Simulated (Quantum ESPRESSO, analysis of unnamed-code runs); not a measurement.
# BP (F-43m):H_P (+1), modes by finite differences (Quantum ESPRESSO)

Aim: the highest vibrational modes at H_P in BP (F-43m), charge +1, from forces under small displacements. Model: a cell of 54 host atoms with 1 P taken out and 1 H put in.

Calculated with Quantum ESPRESSO 7.5; Quantum ESPRESSO plane-wave DFT, PBE, JTH 2.0 PBE potentials; relaxation and finite-displacement force constants of a defect supercell.

## 1. Set-up

The cell holds 54 atoms: 27 B, 26 P and 1 H. Its edges and angles: a = 9.646 Å, b = 9.646 Å, c = 9.646 Å, α = 60.0°, β = 60.0°, γ = 60.0°. It derives from BP. Nearest the centre at fractional (0.250, 0.583, 0.583): H10 at 0.04 Å, B17 at 1.82 Å, B29 at 1.93 Å, B33 at 1.94 Å, B35 at 2.04 Å, P16 at 3.20 Å, P26 at 3.20 Å, P6 at 3.21 Å. The cell carries charge +1.

The host's cell was relaxed beforehand at this level; the supercell's shortest repeat is 9.6 Å, and it is sampled at the zone centre.

## 2. Relaxation

Harmonic modes want a structure without forces; the start is slightly displaced and has no symmetry.

Input file pw.in:

```
&CONTROL
  calculation = 'relax'
  prefix = 'pwscf'
  outdir = './tmp'
  pseudo_dir = './pseudo'
  tprnfor = .true.
  disk_io = 'low'
  nstep = 90
  forc_conv_thr = 0.00047
  etot_conv_thr = 0.0001
/
&SYSTEM
  ibrav = 0
  nat = 54
  ntyp = 3
  ecutwfc = 40
  ecutrho = 240
  nbnd = 114
  occupations = 'smearing'
  smearing = 'fd'
  degauss = 0.00073499
  nspin = 2
  starting_magnetization(1) = 0.1667
  starting_magnetization(2) = 0.1
  starting_magnetization(3) = 0.5
  tot_magnetization = 1
  tot_charge = 1
  nosym = .true.
/
&ELECTRONS
  conv_thr = 5d-08
  electron_maxstep = 100
  mixing_beta = 0.3
/
&IONS
  ion_dynamics = 'bfgs'
/
ATOMIC_SPECIES
B     10.8100 B.GGA_PBE-JTH.UPF
P     30.9738 P.GGA_PBE-JTH.UPF
H      1.0080 H.GGA_PBE-JTH.UPF
CELL_PARAMETERS angstrom
   0.0000000000    6.8207983524    6.8207983524
   6.8207983524    0.0000000000    6.8207983524
   6.8207983524    6.8207983524    0.0000000000
ATOMIC_POSITIONS crystal
B      0.0000257054   -0.0006285773    0.0006312826
P      0.2493889364    0.2484302780    0.2496111715
B      0.0008663192   -0.0019487581    0.3354143566
P      0.2516133052    0.2491715450    0.5827972672
B     -0.0011711981    0.0011068687    0.6657916203
P      0.2472542069    0.2517394247    0.9164563222
B     -0.0013525360    0.3306356066   -0.0014833587
P      0.2491631211    0.5847667649    0.2480495663
B     -0.0031452789    0.3309438649    0.3360675219
H      0.2533179818    0.5812612722    0.5794820457
B      0.0000812186    0.3311001986    0.6655347941
P      0.2511679731    0.5803894655    0.9178317752
B      0.0003665016    0.6650167366    0.0015784097
P      0.2503144220    0.9164925108    0.2499285059
B      0.0029248990    0.6667300325    0.3305758786
P      0.2527774037    0.9141517411    0.5824458463
B      0.0187156243    0.6563326827    0.6699471832
P      0.2520347633    0.9159001337    0.9147957762
B      0.3342186862   -0.0010316348    0.0006164734
P      0.5834384670    0.2484089796    0.2530584020
B      0.3327404653    0.0008727511    0.3329073157
P      0.5837860263    0.2491158415    0.5816066658
B      0.3321490112   -0.0017263220    0.6703695107
P      0.5827276044    0.2462240869    0.9186950372
B      0.3351178362    0.3343132025   -0.0019984520
P      0.5818102053    0.5840459054    0.2508035346
B      0.3348130353    0.3309123377    0.3352041102
P      0.5839221563    0.5824789173    0.5835199088
B      0.3282296178    0.3383103613    0.6595203447
P      0.5858214557    0.5822814545    0.9167430412
B      0.3337211051    0.6655314687    0.0010821024
P      0.5828119755    0.9184709733    0.2505094834
B      0.3330549706    0.6483819078    0.3374237137
P      0.5842469996    0.9137739191    0.5817500749
B      0.3402000917    0.6506544629    0.6844827589
P      0.5847873722    0.9162968409    0.9156643431
B      0.6674066153    0.0008048771   -0.0011928215
P      0.9148713144    0.2516212202    0.2495221378
B      0.6657540913    0.0014840021    0.3319269325
P      0.9188908591    0.2481996859    0.5832468673
B      0.6657881647    0.0006176605    0.6662454051
P      0.9180182445    0.2494463635    0.9128269473
B      0.6680181350    0.3281419263    0.0005103559
P      0.9157614452    0.5859516778    0.2490458416
B      0.6662063422    0.3365407309    0.3304139180
P      0.9147078472    0.5846897682    0.5851474375
B      0.6669781787    0.3354377851    0.6642106425
P      0.9163350396    0.5819203779    0.9168857181
B      0.6673323702    0.6687654547   -0.0034756205
P      0.9179128556    0.9154497806    0.2508780234
B      0.6664549838    0.6656463140    0.3328265843
P      0.9159154925    0.9167582662    0.5832592371
B      0.6691140924    0.6678567716    0.6624448608
P      0.9166165982    0.9174585684    0.9143986184
K_POINTS gamma
```

Launch:

```
$ OMP_NUM_THREADS=1 mpirun -n 4 pw.x -in pw.in > pw.out
```

Output:

```text
[shortened: banners, details of potentials and solvers, and blank lines are left out]
     file B.GGA_PBE-JTH.UPF: wavefunction(s)  2S 0S 2P 0P renormalized
     file P.GGA_PBE-JTH.UPF: wavefunction(s)  0S 0P renormalized
     file H.GGA_PBE-JTH.UPF: wavefunction(s)  1S 0S 0P renormalized
     gamma-point specific algorithms are used
     bravais-lattice index     =            0
     lattice parameter (alat)  =      18.2284  a.u.
     unit-cell volume          =    4282.8437 (a.u.)^3
     number of atoms/cell      =           54
     number of atomic types    =            3
     number of electrons       =       211.00 (up: 106.00, down: 105.00)
     number of Kohn-Sham states=          114
     kinetic-energy cutoff     =      40.0000  Ry
     charge density cutoff     =     240.0000  Ry
     scf convergence threshold =      5.0E-08
     mixing beta               =       0.3000
     number of iterations used =            8  plain     mixing
     energy convergence thresh.=      1.0E-04
     force convergence thresh. =      4.7E-04
     Exchange-correlation= SLA PW PBX PBC
                           (   1   4   3   4   0   0   0)
     nstep                     =           90
     crystal axes: (cart. coord. in units of alat)
               a(1) = (   0.000000   0.707107   0.707107 )
               a(2) = (   0.707107   0.000000   0.707107 )
               a(3) = (   0.707107   0.707107   0.000000 )
     PseudoPot. # 1 for B  read from file:
     B.GGA_PBE-JTH.UPF
     Pseudo is Projector augmented-wave + core cor, Zval =  3.0
     Shape of augmentation charge: SINC**2
     PseudoPot. # 2 for P  read from file:
     P.GGA_PBE-JTH.UPF
     Pseudo is Projector augmented-wave + core cor, Zval =  5.0
     Shape of augmentation charge: SINC**2
     PseudoPot. # 3 for H  read from file:
     H.GGA_PBE-JTH.UPF
     Pseudo is Projector augmented-wave + core cor, Zval =  1.0
     Shape of augmentation charge: SINC**2
     atomic species   valence    mass     pseudopotential
     B                 3.00    10.81000     B ( 1.00)
     P                 5.00    30.97380     P ( 1.00)
     H                 1.00     1.00800     H ( 1.00)
     Starting magnetic structure
     atomic species   magnetization
     B               0.167
     P               0.100
     H               0.500
     No symmetry found
     site n.     atom                  positions (alat units)
         1        B      tau(   1) = (   0.0000019   0.0004646  -0.0004263  )
         2        P      tau(   2) = (   0.3521685   0.3528464   0.3520113  )
         3        B      tau(   3) = (   0.2357958   0.2377863  -0.0007654  )
         4        P      tau(   4) = (   0.5882908   0.5900174   0.3541084  )
[...]
number of k points=     1  Fermi-Dirac smearing, width (Ry)=  0.0007
                       cart. coord. in units 2pi/alat
        k(    1) = (   0.0000000   0.0000000   0.0000000), wk =   1.0000000
     Dense  grid:   134182 G-vectors     FFT dimensions: (  90,  90,  90)
     Smooth grid:    73200 G-vectors     FFT dimensions: (  75,  75,  75)
     Check: negative core charge=   -0.000003
     Generating pointlists ...
     new r_m :   0.0787 (alat units)  1.4346 (a.u.) for type    1
     new r_m :   0.0787 (alat units)  1.4346 (a.u.) for type    2
     new r_m :   0.0791 (alat units)  1.4427 (a.u.) for type    3
     starting charge     211.9882, renormalised to     211.0000
     Checking if some PAW data can be deallocated...
     Self-consistent Calculation
     iteration #  1     ecut=    40.00 Ry     beta= 0.30
     total energy              =   -1755.79348863 Ry
     estimated scf accuracy    <       4.46330031 Ry
     total magnetization       =     1.00 Bohr mag/cell
     absolute magnetization    =     2.06 Bohr mag/cell
     iteration #  2     ecut=    40.00 Ry     beta= 0.30
     total energy              =   -1755.28056459 Ry
     estimated scf accuracy    <       1.45330598 Ry
     total magnetization       =     1.00 Bohr mag/cell
[...]
[... 253 further cycles ...]
[...]
iteration #  6     ecut=    40.00 Ry     beta= 0.30
     total energy              =   -1755.50015949 Ry
     estimated scf accuracy    <          6.4E-10 Ry
     total magnetization       =     1.00 Bohr mag/cell
     absolute magnetization    =     1.20 Bohr mag/cell
     iteration #  7     ecut=    40.00 Ry     beta= 0.30
     Magnetic moment per site  (integrated on atomic sphere of radius R)
     atom   1 (R=0.052)  charge=  0.4679  magn=  0.0008
     atom   2 (R=0.079)  charge=  1.5324  magn=  0.0010
     atom   3 (R=0.052)  charge=  0.4679  magn=  0.0018
     atom   4 (R=0.079)  charge=  1.5373  magn= -0.0002
[...]
End of self-consistent calculation
 ------ SPIN UP ------------
          k = 0.0000 0.0000 0.0000 (  9099 PWs)   bands (ev):
    -6.4689  -4.6840  -4.6837  -4.6694  -4.6176  -4.5983  -4.5981  -4.5696
    -4.3196  -3.9733  -3.9731  -3.9524  -3.9521  -3.9243  -3.3052  -2.2533
    -2.2119  -2.2117  -2.1462  -2.1458  -2.1356  -2.1204  -2.1193  -2.0958
    -2.0688  -2.0681   0.4669   1.0299   1.0301   1.0383   1.0387   1.0509
[...]
------ SPIN DOWN ----------
          k = 0.0000 0.0000 0.0000 (  9099 PWs)   bands (ev):
    -6.4519  -4.6568  -4.6565  -4.6541  -4.6069  -4.5860  -4.5859  -4.5542
    -4.3046  -3.9547  -3.9544  -3.9360  -3.9358  -3.9064  -3.2822  -2.2409
    -2.1951  -2.1948  -2.1324  -2.1321  -2.1215  -2.1066  -2.1057  -2.0842
    -2.0555  -2.0547   0.5364   1.0476   1.0481   1.0567   1.0572   1.0597
[...]
the spin up/dw Fermi energies are     9.9010    9.0775 ev
!    total energy              =   -1755.50015949 Ry
     total all-electron energy =     -1755.500159 Ry
     estimated scf accuracy    <          8.4E-11 Ry
     smearing contrib. (-TS)   =      -0.00000000 Ry
     internal energy E=F+TS    =   -1755.50015949 Ry
     The total energy is F=E-TS. E is the sum of the following terms:
     one-electron contribution =     171.48600268 Ry
     hartree contribution      =      41.21859674 Ry
     xc contribution           =    -174.93601464 Ry
     ewald contribution        =    -540.43905278 Ry
     one-center paw contrib.   =   -1252.82969149 Ry
     total magnetization       =     1.00 Bohr mag/cell
     absolute magnetization    =     1.20 Bohr mag/cell
     convergence has been achieved in   7 iterations
     Forces acting on atoms (cartesian axes, Ry/au):
     atom    1 type  1   force =    -0.00010303   -0.00009756   -0.00010978
     atom    2 type  2   force =     0.00017417   -0.00001159    0.00009101
     atom    3 type  1   force =    -0.00008763   -0.00004305   -0.00006592
     atom    4 type  2   force =    -0.00008620    0.00016805   -0.00016240
[...]
Total force =     0.001441     Total SCF correction =     0.000008
     Energy error            =      4.2E-06 Ry
     Gradient error          =      4.7E-04 Ry/Bohr
     number of scf cycles    =  26
     number of bfgs steps    =  25
     energy             old  =   -1755.5001552358 Ry
     energy             new  =   -1755.5001594852 Ry
     CASE: energy            _new < energy            _old
     new trust radius        =       0.0027625491 bohr
     new conv_thr            =       0.0000000005 Ry
ATOMIC_POSITIONS (crystal)
B               -0.0003690697       -0.0014187641        0.0015360393
P                0.2499874776        0.2481451528        0.2518396798
B                0.0004302090       -0.0016850119        0.3338234594
P                0.2488197609        0.2505466499        0.5833173809
[...]
Check: negative core charge=   -0.000003
     Generating pointlists ...
     Self-consistent Calculation
     iteration #  1     ecut=    40.00 Ry     beta= 0.30
     total energy              =   -1755.50016274 Ry
     estimated scf accuracy    <       0.00000154 Ry
     total magnetization       =     1.00 Bohr mag/cell
     absolute magnetization    =     1.20 Bohr mag/cell
     iteration #  2     ecut=    40.00 Ry     beta= 0.30
     total energy              =   -1755.50016272 Ry
     estimated scf accuracy    <       0.00000047 Ry
     total magnetization       =     1.00 Bohr mag/cell
[...]
iteration #  5     ecut=    40.00 Ry     beta= 0.30
     total energy              =   -1755.50016277 Ry
     estimated scf accuracy    <          3.9E-09 Ry
     total magnetization       =     1.00 Bohr mag/cell
     absolute magnetization    =     1.20 Bohr mag/cell
     iteration #  6     ecut=    40.00 Ry     beta= 0.30
     Magnetic moment per site  (integrated on atomic sphere of radius R)
     atom   1 (R=0.052)  charge=  0.4679  magn=  0.0008
     atom   2 (R=0.079)  charge=  1.5324  magn=  0.0010
     atom   3 (R=0.052)  charge=  0.4679  magn=  0.0018
     atom   4 (R=0.079)  charge=  1.5373  magn= -0.0002
[...]
End of self-consistent calculation
 ------ SPIN UP ------------
          k = 0.0000 0.0000 0.0000 (  9099 PWs)   bands (ev):
    -6.4690  -4.6841  -4.6838  -4.6695  -4.6178  -4.5984  -4.5980  -4.5697
    -4.3197  -3.9734  -3.9730  -3.9526  -3.9521  -3.9245  -3.3052  -2.2533
    -2.2120  -2.2118  -2.1463  -2.1458  -2.1359  -2.1205  -2.1195  -2.0959
    -2.0690  -2.0681   0.4671   1.0296   1.0298   1.0381   1.0386   1.0508
[...]
------ SPIN DOWN ----------
          k = 0.0000 0.0000 0.0000 (  9099 PWs)   bands (ev):
    -6.4520  -4.6569  -4.6566  -4.6543  -4.6070  -4.5862  -4.5857  -4.5543
    -4.3048  -3.9547  -3.9544  -3.9362  -3.9357  -3.9066  -3.2822  -2.2409
    -2.1951  -2.1950  -2.1325  -2.1321  -2.1217  -2.1068  -2.1059  -2.0843
    -2.0557  -2.0548   0.5367   1.0475   1.0479   1.0565   1.0570   1.0596
[...]
the spin up/dw Fermi energies are     9.9014    9.0778 ev
!    total energy              =   -1755.50016277 Ry
     total all-electron energy =     -1755.500163 Ry
     estimated scf accuracy    <          4.6E-10 Ry
     smearing contrib. (-TS)   =      -0.00000000 Ry
     internal energy E=F+TS    =   -1755.50016277 Ry
     The total energy is F=E-TS. E is the sum of the following terms:
     one-electron contribution =     171.47527245 Ry
     hartree contribution      =      41.22374550 Ry
     xc contribution           =    -174.93644395 Ry
     ewald contribution        =    -540.43299146 Ry
     one-center paw contrib.   =   -1252.82974531 Ry
     total magnetization       =     1.00 Bohr mag/cell
     absolute magnetization    =     1.20 Bohr mag/cell
     convergence has been achieved in   6 iterations
     Forces acting on atoms (cartesian axes, Ry/au):
     atom    1 type  1   force =    -0.00009389   -0.00014703   -0.00003719
     atom    2 type  2   force =     0.00014440    0.00005195   -0.00003754
     atom    3 type  1   force =    -0.00010065    0.00001547   -0.00007563
     atom    4 type  2   force =    -0.00011297    0.00017436   -0.00017310
[...]
Total force =     0.001239     Total SCF correction =     0.000021
     Energy error            =      3.3E-06 Ry
     Gradient error          =      3.4E-04 Ry/Bohr
     bfgs converged in  27 scf cycles and  26 bfgs steps
     (criteria: energy <  1.0E-04 Ry, force <  4.7E-04 Ry/Bohr)
     End of BFGS Geometry Optimization
     Final energy             =   -1755.5001627722 Ry
Begin final coordinates
ATOMIC_POSITIONS (crystal)
B               -0.0003690697       -0.0014187641        0.0015360393
P                0.2499874776        0.2481451528        0.2518396798
B                0.0004302090       -0.0016850119        0.3338234594
P                0.2488197609        0.2505466499        0.5833173809
[...]
End final coordinates
   JOB DONE.
```

Run time: 12 min. Hardware: 4 MPI ranks of Arm Neoverse V2, shared host; peak memory 0.68 GiB.

[end of part 1 of 2]

[Logs are printed without paths, hosts, clocks, repeated set-up lines and the standing remarks that a program may print on its own settings, such as how far it seeks lower states.]

[Hosts, paths, dates, database ids (printed as entryN), source tags and the programs' standing remarks are cut or masked in the printed files.]
